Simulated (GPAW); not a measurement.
Entries from a set of simulations; values are calculated unless marked as measured.

### Screening of a field by a 7-layer slab of Be(0001)

The cell holds 7 atoms: 7 Be. Its edges and angles: a = 2.290 Å, b = 2.290 Å, c = 24.765 Å, α = 90.0°, β = 90.0°, γ = 60.0°. Vacuum lies along c.

```
method                                         : GPAW, PAW setups; slab in vacuum (and 2 further levels or steps)
program                                        : GPAW 26.7.0
settings of one run                            : mode pw, cutoff 400 eV, PBE, k mesh (16, 16), fermi-dirac smearing, smearing width 0.1 eV, nbands 300, dipole on, probe 4.8 Å
cost                                           : 10 runs, 12 min in all on 1 thread of Intel Xeon Platinum 8375C at 2.90GHz (Ice Lake), shared host (the runs of this entry)
notes                                          : The in-plane lattice was kept as typed, which isn’t the functional’s own and leaves some strain; spin-orbit coupling and temperature are left out.
work function, upper and lower face            : 5.255 and 5.265 eV
dipole along the normal                        : 4.7e-4 e Å, near the numerical noise
induced dipole per field                       : 0.343 e Å per V/Å
out-of-plane polarisability per area, α/(ε0 A) : 13.7 Å
```

The field induces 0.343 e Å per V/Å, a polarisable thickness α/(ε0 A) of 13.7 Å beside 10.8 Å between the outermost nuclei. A perfect conductor would give the distance between its two image planes; a dielectric of thickness t gives t(1 - 1/ε). The measured value for polycrystalline Be, which weights the faces of low work function, is 4.98 eV (as compiled in "Anisotropic work function of elemental crystals", 2019, arxiv:1902.07811); the relaxed upper face lies 0.28 eV over it with PBE. Measured work functions scatter by a tenth of an eV or more between methods.

[Logs are printed without paths, hosts, clocks, repeated set-up lines and the standing remarks that a program may print on its own settings, such as how far it seeks lower states.]

[Hosts, paths, dates, database ids (printed as entryN), source tags and the programs' standing remarks are cut or masked in the printed files.]
